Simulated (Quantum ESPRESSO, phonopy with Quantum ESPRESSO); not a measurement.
# Grüneisen parameters and expansion of AlP (F-43m)

Which modes of AlP drive its thermal expansion?

What experiment has found for this phase:
- heat capacity C_P per formula unit 42 J/mol/K and bulk modulus 86 GPa near room temperature (given in “High-Throughput Prediction of Finite-Temperature Properties using the Quasi-Harmonic Approximation”, 2016, arXiv:1603.06924)

Main program and level: Quantum ESPRESSO 7.5; DFT LDA, scalar-relativistic, plane waves, PseudoDojo norm-conserving pseudopotentials.

Report form: the programs' logs are mostly left out.

The database entry behind the starting cell differs from later determinations by our own check (0.1 to 0.3 % short, probably kX units), so it need not match the best structure at ambient conditions.

**1. Starting point**

It takes space group F-43m (No. 216, cubic). The conventional cell has a = 5.451 Å, b = 5.451 Å, c = 5.451 Å, α = 90.00°, β = 90.00°, γ = 90.00°. Nearest to Al lie 4 P at 2.36 Å. Nearest to P lie 4 Al at 2.36 Å. Farther neighbours are not listed.

**2. Probe on a coarse mesh**

A cheap single point shows whether the cell is a metal or an insulator and how far it is from rest; that sets the k-mesh and the occupations of what follows.

Input file probe.in:

```
 &control
    calculation='scf',
    prefix='x',
    outdir='./tmp',
    pseudo_dir='./pseudo',
    tprnfor=.true.,
    tstress=.true.,
    verbosity='high',
 /
 &system
    ibrav=0,
    nat=2,
    ntyp=2,
    ecutwfc=48.0,
    occupations='smearing',
    smearing='gaussian',
    degauss=0.01,
 /
 &electrons
    conv_thr=1.0d-07,
    mixing_beta=0.7,
    electron_maxstep=100,
 /
ATOMIC_SPECIES
 Al     26.9815  Al.upf
 P      30.9738  P.upf
CELL_PARAMETERS angstrom
     0.000000000    2.725500000    2.725500000
     2.725500000    0.000000000    2.725500000
     2.725500000    2.725500000    0.000000000
ATOMIC_POSITIONS crystal
 Al     0.000000000   0.000000000   0.000000000
 P      0.250000000   0.250000000   0.250000000
K_POINTS automatic
 6 6 6 0 0 0
```

Run with:

```
OMP_NUM_THREADS=1 mpirun -n 8 pw.x -nk 8 -in probe.in > probe.out
```

The job ended after 1.3 s (8 MPI ranks of Arm Neoverse V1, shared host; 9.7 s of CPU time).

Numbers from this step:

| Quantity | Value |
| --- | --- |
| volume per atom | 20.25 Å³ |
| pressure | -1.140 GPa |
| gap on the k-mesh | 1.441 eV |

The start is under -1.1 GPa at this level and looks like an insulator or semiconductor on this mesh.

**3. Relaxation**

The vibrations must be taken about the equilibrium of this functional, not about the starting cell, so the structure is relaxed.

Input file relax.in:

```
 &control
    calculation='vc-relax',
    prefix='x',
    outdir='./tmp',
    pseudo_dir='./pseudo',
    tprnfor=.true.,
    tstress=.true.,
    forc_conv_thr=2.0d-05,
    etot_conv_thr=1.0d-07,
    nstep=40,
 /
 &system
    ibrav=0,
    nat=2,
    ntyp=2,
    ecutwfc=48.0,
    occupations='fixed',
    nbnd=6,
 /
 &electrons
    conv_thr=1.0d-11,
    mixing_beta=0.7,
    electron_maxstep=100,
 /
 &ions
 /
 &cell
    press_conv_thr=0.1,
 /
ATOMIC_SPECIES
 Al     26.9815  Al.upf
 P      30.9738  P.upf
CELL_PARAMETERS angstrom
     0.000000000    2.725500000    2.725500000
     2.725500000    0.000000000    2.725500000
     2.725500000    2.725500000    0.000000000
ATOMIC_POSITIONS crystal
 Al     0.000000000   0.000000000   0.000000000
 P      0.250000000   0.250000000   0.250000000
K_POINTS automatic
 8 8 8 0 0 0
```

Run with:

```
OMP_NUM_THREADS=1 mpirun -n 8 pw.x -nk 8 -in relax.in > relax.out
```

Wall time 4.9 s (8 MPI ranks); 39 s of CPU time.

Relaxation path:

```csv
step,energy less that of the first step (eV),largest force (eV/Å),volume (Å³)
1,0.0000,0.0000,40.49
2,-0.0014,0.0000,40.25
3,-0.0020,0.0000,39.94
4,-0.0020,0.0000,39.95
5,-0.0020,0.0000,39.95
```

```csv
"conventional cell, symmetrised",before,after,change
a (Å),5.451,5.427,-0.4 %
b (Å),5.451,5.427,-0.4 %
c (Å),5.451,5.427,-0.4 %
volume (Å³/atom),20.25,19.97,-1.3 %
```

Final coordinates:

```cif
data_structure
_symmetry_space_group_name_H-M 'P 1'
_symmetry_Int_Tables_number 1
_cell_length_a 3.8371
_cell_length_b 3.8371
_cell_length_c 3.8371
_cell_angle_alpha 60.000
_cell_angle_beta 60.000
_cell_angle_gamma 60.000
_cell_volume 39.95
loop_
_atom_site_label
_atom_site_type_symbol
_atom_site_fract_x
_atom_site_fract_y
_atom_site_fract_z
_atom_site_occupancy
Al1 Al 0.00000 0.00000 0.00000 1
P2 P 0.25000 0.25000 0.25000 1
```

Numbers from this step:

| Quantity | Value |
| --- | --- |
| volume per atom | 19.97 Å³ |
| pressure | 0 GPa |
| gap on the k-mesh | 1.420 eV |

After the last step pw.x solved the final cell once more on a basis chosen for it, which moves the energy without moving the atoms.

**4. Self-consistent run**

A tight ground state at this cell gives the energy of this member; its pressure is the stress at this cutoff, which can carry an offset from the finite basis.

Input file scf.in:

```
 &control
    calculation='scf',
    prefix='x',
    outdir='./tmp',
    pseudo_dir='./pseudo',
    tprnfor=.true.,
    tstress=.true.,
 /
 &system
    ibrav=0,
    nat=2,
    ntyp=2,
    ecutwfc=48.0,
    occupations='fixed',
    nbnd=6,
 /
 &electrons
    conv_thr=1.0d-12,
    mixing_beta=0.7,
    electron_maxstep=100,
 /
ATOMIC_SPECIES
 Al     26.9815  Al.upf
 P      30.9738  P.upf
CELL_PARAMETERS angstrom
     0.000000000    2.713258308    2.713258308
     2.713258308    0.000000000    2.713258308
     2.713258308    2.713258308    0.000000000
ATOMIC_POSITIONS crystal
 Al     0.000000000   0.000000000   0.000000000
 P      0.250000000   0.250000000   0.250000000
K_POINTS automatic
 8 8 8 0 0 0
```

Run with:

```
OMP_NUM_THREADS=1 mpirun -n 8 pw.x -nk 8 -in scf.in > scf.out
```

Elapsed: 1.6 s, on 8 MPI ranks.

On a basis chosen for the relaxed cell the pressure is 0 GPa, small enough for phonons.

**5. Zone-centre response**

In a polar crystal the Born charges and ε∞ give the long-range dipole term that a finite supercell misses. They are those of this k-mesh and were not tested on a denser one; where the gap is small they converge slowly, and the LO modes with them.

Input file ph.in:

```
phonons
 &inputph
    prefix='x',
    outdir='./tmp',
    fildyn='x.dyn',
    tr2_ph=1.0d-18,
    epsil=.true.,
 /
0.000000000 0.000000000 0.000000000
```

scf.in is that of step 4.

Run with:

```
OMP_NUM_THREADS=1 mpirun -n 8 ph.x -nk 8 -in ph.in > ph.out
```

Wall time 8.9 s (8 MPI ranks).

Numbers from this step:

- Γ frequencies: -0.62, -0.62, -0.62, 441.0, 441.0, 441.0 cm⁻¹ (negative: imaginary)
- Γ symmetry: T_2 G_15 P_4 I+R, T_2 G_15 P_4 I+R, T_2 G_15 P_4 I+R, T_2 G_15 P_4 I+R, T_2 G_15 P_4 I+R, T_2 G_15 P_4 I+R

ε∞:

```
8.56 0.00 0.00
0.00 8.56 0.00
0.00 0.00 8.56
```

Born charge (rows field, columns displacement), before the sum rule (e), principal values of the symmetric part by kind of site:

```csv
atom,atoms with these values,low,middle,high,mean
Al1,1,2.19,2.19,2.19,2.19
P2,1,-2.25,-2.25,-2.25,-2.25
```

In full for P2:

```
-2.25  0.00  0.00
 0.00 -2.25  0.00
 0.00  0.00 -2.25
```

The Born charges sum to zero within 0.051 e; the rest is removed before use. Acoustic frequencies in this log differ from zero by the error of the sum rule, which ph.x does not impose.

**6. Forces on a displaced cell**

One atom (for the harmonic constants) or a pair of atoms (for the cubic ones) is moved by a few hundredths of an ångström; the forces on all atoms give a column of force constants. The threshold is tight because the forces are small.

System of this step: AlP. It takes space group Cm (No. 8, monoclinic). The conventional cell has a = 13.292 Å, b = 7.674 Å, c = 7.674 Å, α = 90.00°, β = 125.26°, γ = 90.00°. Nearest to Al lie 4 P at 2.35 to 2.37 Å. Nearest to Al lie 4 P at 2.33 to 2.35 Å. Al has 4 P at 2.35 Å nearest. Nearest to Al lie 4 P at 2.35 Å. Al has 4 P at 2.35 Å nearest. Farther neighbours are not listed.

Input file disp-00002.in:

```
 &control
    calculation='scf',
    prefix='x',
    outdir='./tmp',
    pseudo_dir='./pseudo',
    tprnfor=.true.,
    disk_io='none',
 /
 &system
    ibrav=0,
    nat=16,
    ntyp=2,
    ecutwfc=48.0,
    occupations='fixed',
    nbnd=34,
 /
 &electrons
    conv_thr=1.0d-11,
    mixing_beta=0.7,
    electron_maxstep=100,
 /
ATOMIC_SPECIES
 Al     26.9815  Al.upf
 P      30.9738  P.upf
CELL_PARAMETERS angstrom
     0.000000000    5.426516616    5.426516616
     5.426516616    0.000000000    5.426516616
     5.426516616    5.426516616    0.000000000
ATOMIC_POSITIONS crystal
 Al     0.000000000   0.000000000   0.000000000
 Al     0.500000000   0.000000000   0.000000000
 Al     0.000000000   0.500000000   0.000000000
 Al     0.500000000   0.500000000   0.000000000
 Al     0.000000000   0.000000000   0.500000000
 Al     0.500000000   0.000000000   0.500000000
 Al     0.000000000   0.500000000   0.500000000
 Al     0.500000000   0.500000000   0.500000000
 P      0.127606117   0.125000000   0.125000000
 P      0.625000000   0.125000000   0.125000000
 P      0.125000000   0.625000000   0.125000000
 P      0.625000000   0.625000000   0.125000000
 P      0.125000000   0.125000000   0.625000000
 P      0.625000000   0.125000000   0.625000000
 P      0.125000000   0.625000000   0.625000000
 P      0.625000000   0.625000000   0.625000000
K_POINTS automatic
 3 3 3 0 0 0
```

Run with:

```
OMP_NUM_THREADS=1 mpirun -n 4 pw.x -nk 4 -in disp-00002.in > disp-00002.out
```

It took 49 s on 4 MPI ranks; 3.3 min of CPU time.

This step gave:

| Quantity | Value |
| --- | --- |
| gap on the k-mesh | 1.408 eV |

Force by atom:

```csv
atom,x (eV/Å),y (eV/Å),z (eV/Å),size
Al1,0.053,0.063,0.063,0.104
Al2,-0.058,0.067,0.067,0.111
Al3,0.000,0.010,0.009,0.013
Al4,0.000,-0.001,-0.001,0.002
Al5,0.000,0.009,0.010,0.013
Al6,0.000,-0.001,-0.001,0.002
Al7,-0.002,0.000,0.000,0.002
Al8,0.002,0.000,0.000,0.002
P9,0.006,-0.167,-0.167,0.236
P10,0.000,0.016,0.016,0.023
P11,0.009,-0.004,0.007,0.012
P12,-0.009,0.007,-0.004,0.012
P13,0.009,0.007,-0.004,0.012
P14,-0.009,-0.004,0.007,0.012
P15,0.000,-0.002,-0.002,0.003
P16,0.000,0.000,0.000,0.001
```

At this level the gap is 1.41 eV on the k-mesh of the self-consistent run, which can miss the band edges.

**7. Forces on a displaced cell**

disp-00001.in, as its differences from disp-00002.in of step 6:

```diff
@@ -29,3 +29,3 @@
 ATOMIC_POSITIONS crystal
- Al     0.000000000   0.000000000   0.000000000
+ Al     0.002606117   0.000000000   0.000000000
  Al     0.500000000   0.000000000   0.000000000
@@ -37,3 +37,3 @@
  Al     0.500000000   0.500000000   0.500000000
- P      0.127606117   0.125000000   0.125000000
+ P      0.125000000   0.125000000   0.125000000
  P      0.625000000   0.125000000   0.125000000
```

Run with:

```
OMP_NUM_THREADS=1 mpirun -n 4 pw.x -nk 4 -in disp-00001.in > disp-00001.out
```

Wall time 56 s (4 MPI ranks); 3.7 min of CPU time.

**8. Phonons, V/V0 1**

This step: DFT LDA, scalar-relativistic, plane waves, PseudoDojo norm-conserving pseudopotentials (phonopy with Quantum ESPRESSO 4.10.0 / 7.5).

Wall time 56 s (8 threads).

This step gave:

```
point group                              : -43m
highest frequency                        : 493.8 cm⁻¹
Debye temperature from the second moment : 618 K
lowest frequency on the path             : 0 cm⁻¹
zero-point energy                        : 0.1130 eV/cell
Γ frequencies                            : 0, 0, 0, 441.2, 441.2, 441.2 cm⁻¹ (negative: imaginary)
```

Phonopy, LO-TO term from ph.x's tensors. The phonon branches at the labelled points (cm⁻¹):

```csv
point,branch 1,branch 2,branch 3,branch 4,branch 5,branch 6
Γ,0,0,0,441,441,494
halfway,96,96,220,428,428,470
X,139,139,353,413,414,414
halfway,137,163,347,394,415,428
U,130,205,331,375,418,437
jump to K,130,205,331,375,418,437
halfway,82,140,221,434,434,451
Γ,0,0,0,441,441,494
halfway,71,71,209,435,435,465
L,102,102,337,403,428,428
halfway,122,182,321,386,424,436
W,165,198,333,362,420,437
halfway,152,168,343,383,418,431
X,139,139,353,413,414,414
```

Harmonic. Thermo, by row:

```csv
T (K),F_vib (meV/atom),S (J/mol-atom/K),C_V (J/mol-atom/K)
0,56.48,0,0
50,56.28,1.402,3.269
100,54.59,5.292,8.491
150,50.72,9.66,13.21
200,44.59,13.97,16.67
250,36.3,17.95,18.97
300,26.05,21.56,20.5
350,14.02,24.8,21.53
400,0.4,27.72,22.25
450,-14.66,30.37,22.77
500,-31.04,32.79,23.16
550,-48.61,35.02,23.45
600,-67.3,37.06,23.68
650,-87,38.97,23.86
700,-107.7,40.74,24
750,-129.2,42.4,24.12
800,-151.6,43.96,24.21
850,-174.8,45.43,24.3
900,-198.7,46.82,24.36
950,-223.3,48.14,24.42
1000,-248.6,49.4,24.47
```

The modes has structure finer than the step of the table below, so its rows give means over 20 cm⁻¹, whole bins alone (the curve runs from -10 to 518 cm⁻¹). Peaks (cm⁻¹: height): Al 126.0: 0.0116, 434.6: 0.0578; P 109.4: 0.0123, 318.5: 0.0131, 434.6: 0.0450.

Phonopy on the run's constants, 19x19x19 mesh, Gaussian sigma 3.8 cm⁻¹. Modes against wavenumber; means over each step; values in 1/cm⁻¹/cell:

```csv
wavenumber (cm⁻¹),Al,P
0,1.3e-5,1.6e-5
20,1.7e-4,1.9e-4
40,7.2e-4,8.2e-4
60,0.00170,0.00192
80,0.00364,0.00406
100,0.00820,0.00895
120,0.0109,0.0115
140,0.00939,0.00952
160,0.00540,0.00574
180,0.00471,0.00546
200,0.00491,0.00608
220,0.00163,0.00212
240,0.00126,0.00176
260,0.00167,0.00248
280,0.00226,0.00362
300,0.00316,0.00593
320,0.00407,0.0110
340,6.3e-4,0.00420
360,0.00126,4.8e-4
380,0.00804,0.00304
400,0.00883,0.00493
420,0.0291,0.0270
440,0.0322,0.0247
460,0.00377,0.00263
480,0.00208,0.00166
500,2.1e-4,1.8e-4
```

No LO-TO term. Modes at Γ, with each element's share of the kinetic energy:

```csv
mode,frequency (cm⁻¹),symmetry,Al %,P %
1,0.0,T2,47,53
2,0.0,T2,47,53
3,0.0,T2,47,53
4,441.2,T2,53,47
5,441.2,T2,53,47
6,441.2,T2,53,47
```

Displacements in mode 6 (441.2 cm⁻¹), the largest set to 1:
```
Al1  0.00  1.00 -0.36
P2   0.00 -0.87  0.31
```

No mode is imaginary beyond numerical noise along the path.

The time given is that of the 2 pw.x runs on displaced cells behind this step.

**9. Ground state at this cell, V/V0 1.015**

This step: DFT LDA, scalar-relativistic, plane waves, PseudoDojo norm-conserving pseudopotentials (Quantum ESPRESSO 7.5).

System of this step: AlP. The structure is cubic, space group F-43m (No. 216). Conventional cell: a = 5.454 Å, b = 5.454 Å, c = 5.454 Å, α = 90.00°, β = 90.00°, γ = 90.00°. Nearest to Al lie 4 P at 2.36 Å. Nearest to P lie 4 Al at 2.36 Å. Farther neighbours are not listed.

scf.in: that of step 5 with these lines changed.

```diff
@@ -25,5 +25,5 @@
 CELL_PARAMETERS angstrom
-     0.000000000    2.713258308    2.713258308
-     2.713258308    0.000000000    2.713258308
-     2.713258308    2.713258308    0.000000000
+     0.000000000    2.726757328    2.726757328
+     2.726757328    0.000000000    2.726757328
+     2.726757328    2.726757328    0.000000000
 ATOMIC_POSITIONS crystal
```

Run with:

```
OMP_NUM_THREADS=1 mpirun -n 8 pw.x -nk 8 -in scf.in > scf.out
```

Elapsed: 2.2 s, on 8 MPI ranks; 17 s of CPU time.

At this level the gap is 1.45 eV on the k-mesh of the self-consistent run, which can miss the band edges.

**10. Zone-centre response**

ph.in is that of step 5.

scf.in is that of step 9.

Run with:

```
OMP_NUM_THREADS=1 mpirun -n 8 ph.x -nk 8 -in ph.in > ph.out
```

The job ended after 15 s (8 MPI ranks; 2 min of CPU time).

The Born charges sum to zero within 0.051 e; the rest is removed before use. Acoustic frequencies in this log differ from zero by the error of the sum rule, which ph.x does not impose.

**11. Forces on a displaced cell**

System of this step: AlP. Symmetry: Cm, No. 8, monoclinic system. The conventional cell has a = 13.358 Å, b = 7.712 Å, c = 7.712 Å, α = 90.00°, β = 125.26°, γ = 90.00°. Nearest to Al lie 4 P at 2.35 to 2.38 Å. Nearest to Al lie 4 P at 2.36 Å. Al has 4 P at 2.36 Å nearest. Farther neighbours are not listed.

disp-00001.in: that of step 7 with these lines changed.

```diff
@@ -25,7 +25,7 @@
 CELL_PARAMETERS angstrom
-     0.000000000    5.426516616    5.426516616
-     5.426516616    0.000000000    5.426516616
-     5.426516616    5.426516616    0.000000000
+     0.000000000    5.453514656    5.453514656
+     5.453514656    0.000000000    5.453514656
+     5.453514656    5.453514656    0.000000000
 ATOMIC_POSITIONS crystal
- Al     0.002606117   0.000000000   0.000000000
+ Al     0.002593215   0.000000000   0.000000000
  Al     0.500000000   0.000000000   0.000000000
```

Run with:

```
OMP_NUM_THREADS=1 mpirun -n 4 pw.x -nk 4 -in disp-00001.in > disp-00001.out
```

Elapsed: 77 s, on 4 MPI ranks; 5.1 min of CPU time.

**12. Lattice dynamics at this volume, V/V0 1.015**

This step: DFT LDA, scalar-relativistic, plane waves, PseudoDojo norm-conserving pseudopotentials (phonopy with Quantum ESPRESSO 4.10.0 / 7.5).

The job ended after 77 s (8 threads; 10 min of CPU time).

Phonopy, LO-TO term from ph.x's tensors. Phonon branches along the path, in cm⁻¹:

```csv
point,branch 1,branch 2,branch 3,branch 4,branch 5,branch 6
Γ,0,0,0,433,433,486
halfway,98,98,217,419,419,463
X,142,142,347,404,404,408
halfway,140,166,341,387,405,419
U,133,207,326,368,408,427
jump to K,133,207,326,368,408,427
halfway,84,140,218,425,425,444
Γ,0,0,0,433,433,486
halfway,73,73,206,426,426,458
L,105,105,335,394,419,419
halfway,125,183,318,378,415,426
W,168,200,327,356,410,427
halfway,155,171,337,377,407,422
X,142,142,347,404,404,408
```

No mode is imaginary beyond numerical noise along the path. The highest zone-centre mode (no LO–TO term) moved by -1.8 % for a volume change of +1.5 %.

The time given is that of the 2 pw.x runs on displaced cells behind this step.

**13. Self-consistent run, V/V0 0.985**

This step: DFT LDA, scalar-relativistic, plane waves, PseudoDojo norm-conserving pseudopotentials (Quantum ESPRESSO 7.5).

System of this step: AlP. Symmetry: F-43m, No. 216, cubic system. Conventional cell: a = 5.399 Å, b = 5.399 Å, c = 5.399 Å, α = 90.00°, β = 90.00°, γ = 90.00°. Al has 4 P at 2.34 Å nearest. Nearest to P lie 4 Al at 2.34 Å. Farther neighbours are not listed.

scf.in: that of step 10 with these lines changed.

```diff
@@ -25,5 +25,5 @@
 CELL_PARAMETERS angstrom
-     0.000000000    2.726757328    2.726757328
-     2.726757328    0.000000000    2.726757328
-     2.726757328    2.726757328    0.000000000
+     0.000000000    2.699623614    2.699623614
+     2.699623614    0.000000000    2.699623614
+     2.699623614    2.699623614    0.000000000
 ATOMIC_POSITIONS crystal
```

Run with:

```
OMP_NUM_THREADS=1 mpirun -n 8 pw.x -nk 8 -in scf.in > scf.out
```

It took 1.6 s on 8 MPI ranks; 12 s of CPU time.

The run ends at a pressure of 1.40 GPa.

**14. Zone-centre response**

ph.in is that of step 10.

scf.in is that of step 13.

Run with:

```
OMP_NUM_THREADS=1 mpirun -n 8 ph.x -nk 8 -in ph.in > ph.out
```

Run time: 9.2 s. Hardware: 8 MPI ranks.

ε∞:

```
8.54 0.00 0.00
0.00 8.54 0.00
0.00 0.00 8.54
```

The Born charges sum to zero within 0.052 e; the rest is removed before use. Acoustic frequencies in this log differ from zero by the error of the sum rule, which ph.x does not impose.

**15. A displaced supercell**

System of this step: AlP. The structure is monoclinic, space group Cm (No. 8). Conventional cell: a = 13.225 Å, b = 7.636 Å, c = 7.636 Å, α = 90.00°, β = 125.26°, γ = 90.00°. Nearest to Al lie 4 P at 2.32 to 2.35 Å. Al has 4 P at 2.34 Å nearest. Nearest to Al lie 4 P at 2.34 Å. Nearest to Al lie 4 P at 2.34 Å. Farther neighbours are not listed.

disp-00001.in: that of step 11 with these lines changed.

```diff
@@ -25,7 +25,7 @@
 CELL_PARAMETERS angstrom
-     0.000000000    5.453514656    5.453514656
-     5.453514656    0.000000000    5.453514656
-     5.453514656    5.453514656    0.000000000
+     0.000000000    5.399247228    5.399247228
+     5.399247228    0.000000000    5.399247228
+     5.399247228    5.399247228    0.000000000
 ATOMIC_POSITIONS crystal
- Al     0.002593215   0.000000000   0.000000000
+ Al     0.002619279   0.000000000   0.000000000
  Al     0.500000000   0.000000000   0.000000000
```

Run with:

```
OMP_NUM_THREADS=1 mpirun -n 4 pw.x -nk 4 -in disp-00001.in > disp-00001.out
```

It took 57 s on 4 MPI ranks.

**16. Lattice dynamics at this volume, V/V0 0.985**

This step: DFT LDA, scalar-relativistic, plane waves, PseudoDojo norm-conserving pseudopotentials (phonopy with Quantum ESPRESSO 4.10.0 / 7.5).

It took 57 s on 8 threads; 7.4 min of CPU time.

No mode is imaginary beyond numerical noise along the path. The highest zone-centre mode (no LO–TO term) moved by +1.8 % for a volume change of -1.5 %.

The time given is that of the 2 pw.x runs on displaced cells behind this step.

**17. Self-consistent run, V/V0 1.03**

This step: DFT LDA, scalar-relativistic, plane waves, PseudoDojo norm-conserving pseudopotentials (Quantum ESPRESSO 7.5).

System of this step: AlP. It takes space group F-43m (No. 216, cubic). Conventional cell: a = 5.480 Å, b = 5.480 Å, c = 5.480 Å, α = 90.00°, β = 90.00°, γ = 90.00°. Nearest to Al lie 4 P at 2.37 Å. Nearest to P lie 4 Al at 2.37 Å. Farther neighbours are not listed.

scf.in: that of step 14 with these lines changed.

```diff
@@ -25,5 +25,5 @@
 CELL_PARAMETERS angstrom
-     0.000000000    2.699623614    2.699623614
-     2.699623614    0.000000000    2.699623614
-     2.699623614    2.699623614    0.000000000
+     0.000000000    2.740123999    2.740123999
+     2.740123999    0.000000000    2.740123999
+     2.740123999    2.740123999    0.000000000
 ATOMIC_POSITIONS crystal
```

Run with:

```
OMP_NUM_THREADS=1 mpirun -n 8 pw.x -nk 8 -in scf.in > scf.out
```

Wall time 2 s (8 MPI ranks); 16 s of CPU time.

The run ends at a pressure of -2.49 GPa.

**18. Zone-centre response**

ph.in is that of step 14.

scf.in is that of step 17.

Run with:

```
OMP_NUM_THREADS=1 mpirun -n 8 ph.x -nk 8 -in ph.in > ph.out
```

Run time: 16 s. Hardware: 8 MPI ranks.

The Born charges sum to zero within 0.051 e; the rest is removed before use. Acoustic frequencies in this log differ from zero by the error of the sum rule, which ph.x does not impose.

(Continued in part 2 of 2.)

[Logs are printed without paths, hosts, clocks, repeated set-up lines and the standing remarks that a program may print on its own settings, such as how far it seeks lower states.]

[Hosts, paths, dates, database ids (printed as entryN), source tags and the programs' standing remarks are cut or masked in the printed files.]

[A step with changed settings may run another functional than the one named; its input shows which.]

[Of the runs on displaced cells, only some may be shown.]
